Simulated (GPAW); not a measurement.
Planning a run of GPAW 26.7.0 on CaC2 (Immm). The input:

```python
import json
import numpy as np
from gpaw.mpi import world
from gpaw.response.g0w0 import G0W0

gw = G0W0('full.gpw',
    filename='gw',
    kpts=[0, 3],
    bands=(7, 11),
    ecut=96,
    nbands=106,
    integrate_gamma='WS',
    ppa=True)
gw.calculate()
res = {mode: {k: v for k, v in r.items() if k != 'sigma_eskwn'}
       for mode, r in gw.all_results.items()}

if world.rank == 0:
    with open('result.json', 'w') as f:
        json.dump(res, f, default=lambda x: x.tolist())
```

```sh
mpirun -n 4 gpaw python run.py
```

The stored states that it reads are on a 4×4×4 mesh. Symmetry: Immm, No. 71, orthorhombic system. The conventional cell has a = 3.790 Å, b = 4.887 Å, c = 5.360 Å, α = 90.00°, β = 90.00°, γ = 90.00°. Nearest to Ca lie 8 C at 2.62 to 2.75 Å. Nearest to C lie 1 C at 1.26 Å and 4 Ca at 2.62 to 2.75 Å. Farther neighbours are not listed.

Q: Estimate wall time and host memory on 4 MPI ranks of Arm Neoverse V2, shared host.

It took 44 s; on shared hardware allow 22 s to 88 s. Peak host memory was 1.0 GiB.

The screening grows as filled bands × empty bands × pairs of k points, times the square of the screening basis for the matrix.

[Paths, hosts, dates, memory and timing lines, banners, echoed tables and standing remarks are left out of the program output.]

[Logs are printed without paths, hosts, clocks, repeated set-up lines and the standing remarks that a program may print on its own settings, such as how far it seeks lower states.]

[Runs of the session that timed out or met a known fault of the program may be left out.]

[Hosts, paths, dates, database ids (printed as entryN), source tags and the programs' standing remarks are cut or masked in the printed files.]
